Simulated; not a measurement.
Computed results, one entry a study.

```
! title: Quasiparticle gap of BiOCl (P4/nmm)
! method: G0W0 on HSE06, plane waves, PAW (and 1 further level or step)
! program: unnamed code
! settings of one run: cutoff 420 eV, 4×4×2 k-mesh, default PAW, empty bands 712, screening cutoff 200 eV, screening contour deformation, QP bands (v2, c2)
! cost: 2 runs, 82 s in all on 1 × NVIDIA H100 80GB HBM3 (shared by 3 runs) with 3 threads of AMD EPYC 7R13 (Zen 3), shared host (the runs of this entry)
! notes: In doubt: masses and optical values from hybrid runs of this build are listed as unsure (in some of the runs), which bears on the screening that GW takes from such a start. The cell and positions come from the Crystallography Open Database and are kept as given unless a step says otherwise. Limits: no spin-orbit coupling. The differences hold parts that these runs do not separate: finite bands, cutoffs and mesh, points of the zone that were not corrected, the start of G0W0, spin-orbit coupling missing from it, static nuclei, no electron-hole attraction, and what each experiment reads as the gap. [rest of the remark cut]
! HSE06 gap over mesh and listed points: 3.598 eV, from k = (0.000, 0.400, 0.500) to k = (0.000, 0.000, 0.500)
! G0W0@HSE06 gap over 10 of 12 irreducible mesh points: 4.275 eV, from k = (0.000, -0.500, 0.000) to k = (0.000, 0.000, -0.500)
! GW settings: 4×4×2 mesh, 712 empty bands, screening to 200 eV
! known limits: finite bands, screening cutoff and k mesh; no spin-orbit coupling in G0W0
CELL_PARAMETERS angstrom
3.88551 0.00000 0.00000
0.00000 3.88551 0.00000
0.00000 0.00000 7.34890
ATOMIC_POSITIONS crystal
Bi 0.50000 0.00000 0.32904
Bi 0.00000 0.50000 0.67096
Cl 0.00000 0.50000 0.14720
Cl 0.50000 0.00000 0.85280
O 0.00000 0.00000 0.50000
O 0.50000 0.50000 0.50000
```

[Paths, hosts, dates, memory and timing lines, banners, echoed tables and standing remarks are left out of the program output.]

[Logs are printed without paths, hosts, clocks, repeated set-up lines and the standing remarks that a program may print on its own settings, such as how far it seeks lower states.]

[Runs of the session that timed out or met a known fault of the program may be left out.]

[Cells called generated may have been cut or substituted from an entry of the Crystallography Open Database or the Materials Project.]

[Hosts, paths, dates, database ids (printed as entryN), source tags and the programs' standing remarks are cut or masked in the printed files.]
